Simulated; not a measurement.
# BaZrO3 (Pm-3m): from the cell to its phonons

Aim: the vibrations of BaZrO3 (Pm-3m), their spectra, and whether the structure is stable.

Main program and level: unnamed code; DFT PBE, scalar-relativistic, plane waves, PAW.

**Measured values to reproduce.**

For BaZrO3, cubic perovskite (undoped submicron crystals from molten salt synthesis), “Excitation-Dependent Photoluminescence of BaZrO3:Eu3+ Crystals” (2022, pmc:9457899) gives, by XRD Rietveld refinement: lattice constant a (a, undoped) 4.1947 ± 0.0002 Å [submicron molten-salt powder; measurement temperature not stated].

“Broadband dielectric spectroscopy of Ba(Zr,Ti)O3: dynamics of relaxors and diffuse ferroelectrics” (2013, arxiv:1312.3131) quotes from earlier work for BaZrO3, cubic perovskite (ceramic, earlier study, 300 K): static dielectric constant (static permittivity) about 36 [polycrystalline ceramic; value quoted from the authors' earlier paper].

This is a report of a sequence of runs, with most program output left out.

### Step 1. Set-up

It takes space group Pm-3m (No. 221, cubic). The conventional cell has a = 4.191 Å, b = 4.191 Å, c = 4.191 Å, α = 90.00°, β = 90.00°, γ = 90.00°. Nearest to Ba lie 12 O at 2.96 Å. Zr has 6 O at 2.10 Å nearest. Nearest to O lie 2 Zr at 2.10 Å and 4 Ba at 2.96 Å. Farther neighbours and most contacts between anions are not listed.

Coordinates:

```cif
data_structure
_symmetry_space_group_name_H-M 'Pm-3m'
_symmetry_Int_Tables_number 221
_cell_length_a 4.1913
_cell_length_b 4.1913
_cell_length_c 4.1913
_cell_angle_alpha 90.000
_cell_angle_beta 90.000
_cell_angle_gamma 90.000
_cell_volume 73.63
loop_
_atom_site_label
_atom_site_type_symbol
_atom_site_symmetry_multiplicity
_atom_site_Wyckoff_symbol
_atom_site_fract_x
_atom_site_fract_y
_atom_site_fract_z
_atom_site_occupancy
Ba1 Ba 1 a 0.00000 0.00000 0.00000 1
Zr1 Zr 1 b 0.50000 0.50000 0.50000 1
O1 O 3 c 0.00000 0.50000 0.50000 1
```

### Step 2. Relaxation

The cell and atoms are relaxed, since residual forces and stress would shift the frequencies.

Contents of input.yaml:

```yaml
crystal:
  lattice:
    - [4.19134, 0.0, 0.0]
    - [0.0, 4.19134, 0.0]
    - [0.0, 0.0, 4.19134]
  atoms:
    - { symbol: Ba, position: [0.0, 0.0, 0.0] }
    - { symbol: Zr, position: [0.5, 0.5, 0.5] }
    - { symbol: O, position: [0.0, 0.5, 0.5] }
    - { symbol: O, position: [0.5, 0.0, 0.5] }
    - { symbol: O, position: [0.5, 0.5, 0.0] }
kpoints:
  mp_grid: { grid: [6, 6, 6] }
hamiltonian:
  xc: pbe
scf:
  occupations: { method: gaussian, width: 0.02 }
output:
  forces: true
  stress: true
  eigenvalues: true
relax:
  adjacent_minimum: "off"
  f_tol: 0.005
  max_steps: 80
  cell: { stress_tol: 0.05 }
```

Launch:

```
> dft run input.yaml --threads 4 --pin off --max-ram 14336MiB --backend cpu --events-out ev --progress --plain --runs-dir out
```

The job ended after 4.6 s (4 threads of Arm Neoverse V2, shared host; peak memory 0.41 GiB).

Step by step:

| step | energy less that of the first step (eV) | largest force component (eV/Å) | pressure (GPa) | volume (Å³) |
| --- | --- | --- | --- | --- |
| 1 | 0.0000 | 0.0000 | 4.05 | 73.63 |
| 2 | -0.0082 | 0.0000 | -1.94 | 76.43 |
| 3 | -0.0169 | 0.0000 | -0.07 | 75.50 |
| 4 | -0.0171 | 0.0000 | 0.00 | 75.47 |
| 5* | -0.0238 | 0.0000 | 0.14 | 75.47 |
| 6 | -0.0237 | 0.0000 | 0.00 | 75.53 |
| 7* | -0.0238 | 0.0000 | 0.01 | 75.53 |

Relaxation steps marked * repeat the geometry before them on a plane-wave basis chosen anew for their cell, so energy and pressure can jump there.

Forces are held to the 48 operations that the run works with; a distortion that breaks them can't arise in this run.

| conventional cell, symmetrised | before | after | change |
| --- | --- | --- | --- |
| a (Å) | 4.191 | 4.227 | +0.9 % |
| b (Å) | 4.191 | 4.227 | +0.9 % |
| c (Å) | 4.191 | 4.227 | +0.9 % |
| volume (Å³/atom) | 14.73 | 15.11 | +2.6 % |

Numbers from this step:

```yaml
pressure: 0.005863 GPa
gap_on_the_k_mesh: 3.180 eV
volume_per_atom: 15.11 Å³
direct_gap_on_mesh: 3.404 eV
```

In this step the volume went from 14.73 to 15.11 Å³/atom.

### Step 3. Tight relaxation

Phonons need a cell at rest on their own settings, so the relaxation is repeated with tight tolerances on forces and stress on the k mesh and occupations of the first response run.

Contents of input.yaml:

```yaml
crystal:
  lattice:
    - [4.2271626591, 0.0, 0.0]
    - [0.0, 4.2271626591, 0.0]
    - [0.0, 0.0, 4.2271626591]
  atoms:
    - { symbol: Ba, position: [0.0, 0.0, 0.0] }
    - { symbol: Zr, position: [0.5, 0.5, 0.5] }
    - { symbol: O, position: [0.0, 0.5, 0.5] }
    - { symbol: O, position: [0.5, 0.0, 0.5] }
    - { symbol: O, position: [0.5, 0.5, 0.0] }
kpoints:
  mp_grid: { grid: [6, 6, 6] }
hamiltonian:
  xc: pbe
scf:
  occupations: { method: fixed }
output:
  forces: true
  stress: true
  eigenvalues: true
relax:
  adjacent_minimum: "off"
  f_tol: 0.001
  max_steps: 60
  cell: { stress_tol: 0.01 }
```

It took 1.5 s on 4 threads; peak memory 0.41 GiB.

Little changed from the start: no atom moved by 0.005 Å and no cell edge by 0.1 %.

Numbers from this step:

```yaml
pressure: 0.005862 GPa
```

The forces vanish by symmetry and the pressure is 0.006 GPa, within the tolerances set. The cell now holds 15.11 Å³/atom.

### Step 4. Zone-centre response

The zone centre is the only wavevector solved here; it holds the modes that light can see, as far as symmetry allows. The response to a homogeneous field gives the Born charges and the dielectric tensor.

input.yaml, as its differences from that of step 3:

```diff
@@ -18,9 +18,6 @@
 output:
-  forces: true
-  stress: true
   eigenvalues: true
-relax:
-  adjacent_minimum: "off"
-  f_tol: 0.001
-  max_steps: 60
-  cell: { stress_tol: 0.01 }
+phonons:
+  method: dfpt
+  dielectric: true
+  rigid_motions: translations
```

It took 29 s on 4 threads; peak memory 1 GiB; 1.7 min of CPU time.

This step gave:

- sum-rule residual before enforcement: 4.43e-4 eV/Å²
- miss of the charge sum rule: 0.01147 e
- estimated error of the dielectric tensor: 0.01627
- estimated error of the Born charges: 0.03411 e
- point group: m-3m
- highest optical mode at the zone centre (no LO-TO term): 471.7 cm⁻¹
- lowest optical zone-centre mode: 86.16 cm⁻¹
- mean high-frequency dielectric constant: 4.866
- largest Born charge (third of the trace): 6.107 e
- mean static dielectric constant: 81.05
- top of the zone-centre spectrum with the field: 661.8 cm⁻¹

Without the LO-TO term. Patterns of degenerate modes are one choice out of their space. The modes at Γ (shares of kinetic energy by element, %):

| mode | frequency (cm⁻¹) | symmetry | Ba % | Zr % | O % |
| --- | --- | --- | --- | --- | --- |
| 1 | 0.0 | acoustic | 50 | 33 | 17 |
| 2 | 0.0 | acoustic | 50 | 33 | 17 |
| 3 | 0.0 | acoustic | 50 | 33 | 17 |
| 4 | 86.2 | T1u | 42 | 9 | 49 |
| 5 | 86.2 | T1u | 42 | 9 | 49 |
| 6 | 86.2 | T1u | 42 | 9 | 49 |
| 7 | 181.2 | T1u | 8 | 57 | 35 |
| 8 | 181.2 | T1u | 8 | 57 | 35 |
| 9 | 181.2 | T1u | 8 | 57 | 35 |
| 10 | 186.0 | T2u | 0 | 0 | 100 |
| 11 | 186.0 | T2u | 0 | 0 | 100 |
| 12 | 186.0 | T2u | 0 | 0 | 100 |
| 13 | 471.7 | T1u | 0 | 1 | 99 |
| 14 | 471.7 | T1u | 0 | 1 | 99 |
| 15 | 471.7 | T1u | 0 | 1 | 99 |

Displacements in mode 5 (86.2 cm⁻¹), the largest set to 1:
```
Ba1 -0.14  0.50  0.16
Zr2  0.08 -0.28 -0.09
O3   0.19 -1.00 -0.33
O4   0.28 -0.67 -0.33
O5   0.28 -1.00 -0.22
```

Displacements in mode 12 (186.0 cm⁻¹), the largest set to 1:
```
Ba1  0.00  0.00  0.00
Zr2  0.00  0.00  0.00
O3   0.00  0.73  1.00
O4  -0.21  0.00 -1.00
O5   0.21 -0.73  0.00
```

Optical modes at the zone centre, without and with the macroscopic field of the longitudinal modes; each column is sorted by frequency, so a row need not hold one and the same mode. Modes with and without the field, by row:

| rank among optical modes | no field (cm⁻¹) | q along (1, 0, 0) (cm⁻¹) |
| --- | --- | --- |
| 1 | 86.2 | 86.2 |
| 2 | 86.2 | 86.2 |
| 3 | 86.2 | 123.7 |
| 4 | 181.2 | 181.2 |
| 5 | 181.2 | 181.2 |
| 6 | 181.2 | 186 |
| 7 | 186 | 186 |
| 8 | 186 | 186 |
| 9 | 186 | 367.1 |
| 10 | 471.7 | 471.7 |
| 11 | 471.7 | 471.7 |
| 12 | 471.7 | 661.8 |

Born charge (rows field, columns displacement) (e), principal values of the symmetric part by kind of site:

| atom | atoms with these values | low | middle | high | mean |
| --- | --- | --- | --- | --- | --- |
| Ba1 | 1 | 2.74 | 2.74 | 2.74 | 2.74 |
| Zr2 | 1 | 6.11 | 6.11 | 6.11 | 6.11 |
| O3 | 3 | -4.84 | -2.00 | -2.00 | -2.95 |

In full for Zr2:

```
6.11 0.00 0.00
0.00 6.11 0.00
0.00 0.00 6.11
```

High-frequency dielectric tensor:

```
4.87 0.00 0.00
0.00 4.87 0.00
0.00 0.00 4.87
```

Static dielectric tensor (ions relaxed, fixed cell):

```
81.05  0.00  0.00
 0.00 81.05  0.00
 0.00  0.00 81.05
```

Transverse modes. Lines of the infrared spectrum (strongest = 100):

| position (cm⁻¹) | label | relative intensity |
| --- | --- | --- |
| 86 | T1u | 53 |
| 181 | T1u | 100 |
| 186 | T2u | 0.0 |
| 472 | T1u | 64 |

Before it was imposed, the acoustic sum rule was missed by 4.4e-4 eV/Å² and the charge sum rule by 0.011 e. Small misses are needed for a sound result but don't prove that mesh and cutoff are converged. The lowest optical mode is real, 86.2 cm⁻¹.

### Step 5. Outcome

| Quantity | Value |
| --- | --- |
| space group after relaxation (within 0.01 Å) | Pm-3m |
| volume per atom | 15.1 Å³ |
| gap on the k-mesh | 3.18 eV |
| highest optical mode at the zone centre (no LO-TO term) | 472 cm⁻¹ |
| top of the zone-centre spectrum with the field | 662 cm⁻¹ |
| lowest optical zone-centre mode | 86.2 cm⁻¹ |
| mean high-frequency dielectric constant | 4.87 |
| mean static dielectric constant | 81.1 |
| largest Born charge (third of the trace) | 6.11 e |
| imaginary modes at Γ (the only wavevector solved) | none |

In words: The structure is stable against zone-centre distortions, since no mode there is imaginary; other wavevectors were not solved, so zone-boundary instabilities are untested. Without the field, the optical modes at Γ span 86 to 472 cm⁻¹. No dispersion was computed. The highest mode in this list at Γ, 471.7 cm⁻¹, is mostly motion of O (99 % of the kinetic energy). With the macroscopic field of the longitudinal modes the top of the zone-centre spectrum lies at 662 cm⁻¹, against 472 cm⁻¹ without it. Lattice motion raises the mean dielectric constant from 4.866 to 81.05. The strongest infrared line is at 181 cm⁻¹. Spin-orbit coupling is left out, which can matter for the heavy elements here. These are harmonic frequencies at zero temperature: anharmonic shifts, linewidths and thermal expansion are left out.

Computed beside measured:

| quantity | measured | PBE, PAW |
| --- | --- | --- |
| lattice constant a (Å) | 4.1947 | 4.227 (+0.8 %) |
| static dielectric constant (mean of the tensor) | 36 | 81.05 (+125.1 %) |

Measured values from pmc:9457899 (2022) and arxiv:1312.3131 (2013).

Verdict: The lattice constant a is off by +0.8 %: fair agreement. The static dielectric constant is off by +125.1 %. The grades are ours: good and fair within 0.7 and 1.5 % for the lattice constant a and 10 and 25 % for the static dielectric constant. Zero-point motion and thermal expansion (measured at up to 300 K) are not in the computed lattice constants and static dielectric constant. As a rule both would widen the computed cell, so the excess over experiment is if anything larger than shown.

[Logs are printed without paths, hosts, clocks, repeated set-up lines and the standing remarks that a program may print on its own settings, such as how far it seeks lower states.]

[Hosts, paths, dates, database ids (printed as entryN), source tags and the programs' standing remarks are cut or masked in the printed files.]
